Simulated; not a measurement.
# Angle-resolved view of bilayer H-MoTe2

Aim: the bands that angle-resolved photoemission would see on bilayer H-MoTe2, and the vacuum level.

What experiments report for this system:
- Band energy, valence band top at K minus valence band top at Gamma, bilayer: 0 eV (ARPES (45 eV synchrotron); exfoliated bilayer, measured at 30-40 K; K and Gamma tops degenerate only within experimental resolution; printed as 0 without uncertainty). “Direct Measurement of the Electronic Structure and band gap nature of atomic-layer-thick 2H-MoTe2”, 2020, arxiv:2001.05894.
- Band energy, P1 minus P2 PL peak separation (P1 tentatively interlayer exciton from upper conduction band CB2 at K; compared with splitting of two lowest conduction bands at K): 33.9 meV (photoluminescence, multi-Voigt fit; exfoliated bilayer on PDMS, no applied strain; 300 K; Tentative interlayer exciton assignment; separation of overlapping fitted exciton peaks, not a direct conduction-band splitting; P1 seen only at room temperature). “Strain Induced Indirect-to-Direct Bandgap Transition, Photoluminescence Enhancement, and Linewidth Reduction in Bilayer MoTe2”, 2022, arxiv:2209.11835.
- Spin–orbit splitting, valence band splitting at K, bilayer (SOC plus interlayer coupling): 225 meV (ARPES (45 eV synchrotron), Gaussian fit of EDC; exfoliated bilayer, measured at 30-40 K; splitting combines spin-orbit and interlayer coupling; measured at a different photon energy from the monolayer). “Direct Measurement of the Electronic Structure and band gap nature of atomic-layer-thick 2H-MoTe2”, 2020, arxiv:2001.05894.

Calculated with an electronic-structure code; DFT, PBE, plane-wave PAW, default files, scalar-relativistic, in the first sound run; inputs show where later runs differ.

## (1) The starting structure

Symmetry: P6_3/mmc, No. 194, hexagonal system. The conventional cell has a = 3.518 Å, b = 3.518 Å, c = 13.974 Å, α = 90.00°, β = 90.00°, γ = 120.00°. Nearest to Te lie 3 Mo at 2.72 Å. Nearest to Mo lie 6 Te at 2.72 Å. Farther neighbours and most contacts between anions are not listed.

## (2) The crystal that the slab is cut from

The crystal itself, as given and without relaxation, is the reference for what the surface changes.

input.yaml reads:

```yaml
crystal:
  lattice:
    - [3.5182, 0.0, 0.0]
    - [-1.7591, 3.0468505756, 0.0]
    - [0.0, 0.0, 13.9736]
  atoms:
    - { symbol: Te, position: [0.6666666667, 0.3333333333, 0.379] }
    - { symbol: Te, position: [0.3333333333, 0.6666666667, 0.879] }
    - { symbol: Te, position: [0.6666666667, 0.3333333333, 0.121] }
    - { symbol: Te, position: [0.3333333333, 0.6666666667, 0.621] }
    - { symbol: Mo, position: [0.6666666667, 0.3333333333, 0.75] }
    - { symbol: Mo, position: [0.3333333333, 0.6666666667, 0.25] }
kpoints:
  mp_grid: { grid: [12, 12, 2] }
scf:
  occupations: { method: fermi_dirac, width: 0.02 }
  n_extra_bands: 12
hamiltonian:
  xc: pbe
  pseudopotentials: { kind: paw }
output:
  forces: true
  stress: true
  efg: { contact_densities: true }
  dos:
    projected: true
    de: 0.05
    e_range: [-30, 12]
    nscf_kmesh: { grid: [12, 12, 4] }
```

On the command line:

```console
$ dft run input.yaml --threads 4 --pin off --max-ram 12288MiB --backend cpu --events-out ev --progress --plain --runs-dir out
```

Numbers of over 12 decimals in the logs are rounded to 6 here.

The program printed:

```text
scf.n_extra_bands = 12 over 46 filled bands (N_el = 92.0): the run solves 58 bands
Mo, Te: output.efg is read without spin–orbit coupling, which moves field gradients at and beside such atoms by some per cent and up to a factor of two; PAW files take it under magnetization.noncollinear and magnetization.spin_orbit
Engine: dft, aarch64-unknown-linux-gnu
Pseudopotentials: kind: paw
Pseudopotential: Te, paw, valence charge 16, recommended cutoff 420 eV (normal), Te.paw
Pseudopotential: Mo, paw, valence charge 14, recommended cutoff 420 eV (normal), Mo.paw
Functional definition: PBE
  parameter kappa = 0.804
  parameter beta = 0.066725
  exchange = pbe_x(kappa = kappa, mu = beta*pi^2/3)
  correlation = pbe_c(beta = beta)
Crystal: 6 atoms, lattice volume = 149.789 Å³
Basis set: ecut = 420 eV, 2909 PW (Γ), exchange–correlation on 48×48×192 points (8 copies of the dense FFT grid, shifted against one another)
Bands: 58, of which v1, the nominal top of the filled ones, is band 46 counted from 1 (45 counted from 0)
Symmetry: 24 space group operations
Space group: P63/mmc (ITA 194), of the structure as read, at distance tolerance 5.3e-5 Å
k-points: 38 of 288
Non-local potential: Te, projectors of the file, l = 0: 2, l = 1: 2, l = 2: 2, l = 3: 2
Non-local potential: Mo, projectors of the file, l = 0: 3, l = 1: 2, l = 2: 2, l = 3: 1
PAW form: soft (Blöchl's): semilocal exchange-correlation on the pseudo side does not see the compensation charge
PAW one-centre angular grid: Te, 590 points (default); XC on 64 Gauss nodes
PAW one-centre angular grid: Mo, 590 points (default); XC on 64 Gauss nodes
Initial density: superposition of atomic densities (neutral atoms: chi_scale 0, normalization atom), corrected by the library's trained network
Initial wavefunctions: pseudopotential atomic-orbital guess
Functional: x = pbe(κ = 0.804, μ = 0.219515), c = pbe(β = 0.066725)
SCF iter   1: F=—  HF=-37833.382039 eV  |F-HF|=—  |Δ(HF+E_count)|=         —  Δρ=4.19e-3  dr2=8.83e-3  ethr=1.77e-3  ⟨swp⟩=7.4  Hψ=8694  notcnv=0  defer=4
preconditioner: auto → Resta (q_TF=auto, 2.515 Å⁻¹)  ε∞=6.0  [insulator: Δε(μ)=0.767 eV  Ē_g=8.129 eV  σ=0.020 eV  W_gap=1.00  n_scr=52 (ndim 8)  ℏωp=18.2 eV  f_vac=0.021  D(μ)=0.00/eV (n_scr^D=0)  ε∞_Penn≈6.0]
SCF iter   2: F=—  HF=-37833.390251 eV  |F-HF|=—  |Δ(HF+E_count)|=   8.21e-3  Δρ=2.47e-3  dr2=3.15e-3  ethr=9.60e-6  ⟨swp⟩=2.0  Hψ=3506  notcnv=0  defer=180
SCF iter   3: F=—  HF=-37833.394201 eV  |F-HF|=—  |Δ(HF+E_count)|=   3.95e-3  Δρ=1.05e-3  dr2=2.62e-3  ethr=3.42e-6  ⟨swp⟩=2.0  Hψ=2848  notcnv=0  defer=180
SCF iter   4: F=—  HF=-37833.394490 eV  |F-HF|=—  |Δ(HF+E_count)|=   2.89e-4  Δρ=1.17e-4  dr2=1.76e-5  ethr=2.85e-6  ⟨swp⟩=2.0  Hψ=2536  notcnv=0  defer=180
SCF iter   5: F=—  HF=-37833.394568 eV  |F-HF|=—  |Δ(HF+E_count)|=   7.82e-5  Δρ=5.14e-5  dr2=4.32e-6  ethr=1.92e-8  ⟨swp⟩=3.0  Hψ=3914  notcnv=0  defer=180
SCF iter   6: F=—  HF=-37833.394578 eV  |F-HF|=—  |Δ(HF+E_count)|=   9.40e-6  Δρ=1.21e-5  dr2=2.94e-7  ethr=4.70e-9  ⟨swp⟩=2.0  Hψ=2702  notcnv=0  defer=180
SCF iter   7: F=-37833.394578 eV  HF=-37833.394578 eV  |F-HF|=1.17e-8  |Δ(HF+E_count)|=   3.49e-7  Δρ=4.15e-6  dr2=3.51e-8  ethr=1.09e-10  ⟨swp⟩=11.3  Hψ=9204  notcnv=0
SCF 1 converged in 7 iterations: F = -37833.394578 eV  dr2 = 3.51e-8
  greatest PAW one-centre occupation: 0.998 electrons in one spin orbital (limit 2), on the Mo atom at site 5 (counted from 0), in its partial waves of l = 0
NSCF: frozen V_eff on 57 k-points
SCF converged after 7 iterations
Free energy (F): -37833.394578 eV
Harris-Foulkes:  -37833.394578 eV  (|F-HF|=1.17e-8)
Internal energy: -37833.394578 eV  (E = F + TS)
E sigma→0 (E₀):  -37833.394578 eV
Fermi energy:    12.834899 eV
--- Per-component energies (eV) ---
  E_band       = -1144.060616
  E_kinetic    = 1609.781030
  E_local      = -7394.326261  (includes V_loc(G=0)·N_el)
  E_nonlocal   = -952.598868
  E_hartree    = 4140.466078
  E_xc         = -866.129645
  E_vxc        = -877.432906  (∫ρ·V_xc dr)
  E_paw        = -25053.964697  (= ΣΔE_a)
  E_vpaw       = -1810.418249  (= ΣTr[D̂ρ^β])
  E_aug_tail   = -0.000600  (compensation charges beyond the density's cutoff)
  E_ewald      = -9316.621616
  E_smearing   = -0.000000  (= −TS)
  E_closure    = 0.000000  (closes the sum)
  Σ components = -37833.394578   (vs F -37833.394578, Δ=0.00e0)
--- Forces (eV/Å), atoms counted from 1 ---
  atom   1  Te     0.00000000    -0.00000000     0.17462106
  atom   2  Te     0.00000000     0.00000000     0.17462106
  atom   3  Te    -0.00000000    -0.00000000    -0.17462106
  atom   4  Te     0.00000000     0.00000000    -0.17462106
  atom   5  Mo     0.00000000    -0.00000000     0.00000000
  atom   6  Mo     0.00000000     0.00000000     0.00000000
  max |Σ_I F_I| component: 2.78e-17 eV/Å
--- Stress (GPa, compression-positive) ---
        2.702742       0.000000       0.000000
        0.000000       2.702742       0.000000
        0.000000       0.000000       3.381555
  P = ⅓ Tr σ = 2.9290 GPa (29.290 kbar)
--- PAW observables at the nuclei: V_zz in 10²¹ V/m², potentials from the cell's mean, atoms counted from 1 ---
  atom   1  Te V_zz =   -18.659819   η = 0.0000   by run symmetry: allowed
            electrostatic potential = -8651.840502 V   contact ρ = 1468739.223951 e/Å³
  atom   2  Te V_zz =   -18.659819   η = 0.0000   by run symmetry: allowed
            electrostatic potential = -8651.840502 V   contact ρ = 1468739.223951 e/Å³
  atom   3  Te V_zz =   -18.659819   η = 0.0000   by run symmetry: allowed
            electrostatic potential = -8651.840502 V   contact ρ = 1468739.223951 e/Å³
  atom   4  Te V_zz =   -18.659819   η = 0.0000   by run symmetry: allowed
            electrostatic potential = -8651.840502 V   contact ρ = 1468739.223951 e/Å³
  atom   5  Mo V_zz =    -6.761628   η = 0.0000   by run symmetry: allowed
            electrostatic potential = -6354.272597 V   contact ρ = 595242.868324 e/Å³
  atom   6  Mo V_zz =    -6.761628   η = 0.0000   by run symmetry: allowed
            electrostatic potential = -6354.272597 V   contact ρ = 595242.868324 e/Å³
--- Band table (eV; the first three rows and the last of 38) ---
  k-point 0: bands = [... 42 lower, 11.4638, 11.4638, 12.1535, 12.4780, 15.3792, 15.3792, 15.5121, 15.5121, ... 8 higher]
  k-point 1: bands = [... 42 lower, 11.4462, 11.4462, 12.3965, 12.3965, 15.4169, 15.4169, 15.4169, 15.4169, ... 8 higher]
  k-point 2: bands = [... 42 lower, 11.4408, 11.4543, 12.3437, 12.3773, 15.0207, 15.1271, 15.1648, 15.2922, ... 8 higher]
  k-point 37: bands = [... 42 lower, 10.4831, 10.4831, 12.2661, 12.2661, 13.4573, 13.4573, 14.1038, 14.1038, ... 8 higher]
```

Wall time 12 s (4 threads of Arm Neoverse V1, shared host); peak memory 0.7 GiB.

The column dr2 measures how far the density is from self-consistency, as an energy; F and HF (Harris–Foulkes) agree once it is small.

This step gave:

| Item | Value |
| --- | --- |
| free energy | -37833.3946 eV |
| Fermi energy | 12.83 eV |
| symmetry operations | 24 |
| pressure | 2.929 GPa |
| gap on the k-mesh | 0.7600 eV |
| zero of energy | valence-band maximum |
| share of occupied states in no projected shell | 0.0109 of the occupied states in the window |

This run's widths, added to any smearing of the DOS itself: Gaussian 0.35 eV, Lorentzian 0.2 eV plus 0.08 an eV of depth. Table of intensity by binding energy, zero at the valence-band maximum; values in % of the maximum within 13 eV:

```csv
binding energy (eV),21.2 eV,40.8 eV,1486.7 eV,5950 eV
-1,2.94,2.98,3.04,2.89
0,23.8,24.8,22.3,18.4
1,84.0,87.0,78.4,64.0
2,81.2,80.5,83.0,77.8
3,61.0,57.3,68.8,73.0
4,40.0,35.3,49.6,57.7
5,38.4,32.2,49.6,59.8
6,7.63,6.40,10.7,13.7
7,2.41,2.22,4.09,5.93
8,1.50,1.56,3.78,6.46
9,1.54,1.90,6.27,12.0
10,3.99,5.57,21.4,42.8
11,6.54,10.5,48.3,98.9
12,-,4.37,26.1,54.7
13,-,1.60,9.69,20.3
14,-,0.720,3.53,7.20
```

The spectra weight each projected shell by its atomic cross section (Dirac–Hartree–Slater) and angular factor, for linear light with the analyser at 54.7° from the polarisation. Broadening, on top of any smearing of the DOS itself: a Gaussian of 0.35 eV and a Lorentzian of 0.2 eV plus 0.08 times the binding energy (full widths), Fermi edge at 20 K. Curves are cut 10 eV under the photon energy, above any shell that the free atom's threshold puts out of reach, or at the lower edge of the window: 11.2 eV at 21.2 eV, 14.5 eV at 40.8 eV, 14.5 eV at 1486.7 eV and 14.5 eV at 5950 eV. Dipole terms alone, which is rough above 3 keV; no background, satellites or final-state effects.

How the area divides among the shells (%):

```csv
shell,21.2 eV,40.8 eV,1486.7 eV,5950 eV
Te 5s,0.2,1.9,23.4,42.2
Te 5p,28.5,12.1,39.1,47.5
Mo 5s,0.0,0.1,0.9,1.6
Mo 4d,71.2,85.9,36.1,8.5
```

(Continued in part 2 of 4.)

[Logs are printed without paths, hosts, clocks, repeated set-up lines and the standing remarks that a program may print on its own settings, such as how far it seeks lower states.]

[Hosts, paths, dates, database ids (printed as entryN), source tags and the programs' standing remarks are cut or masked in the printed files.]

[Maps of the electrostatic potential energy from the program leave out the sawtooth potential of an applied field or a dipole correction, so their vacuum need not be flat; work functions include it.]
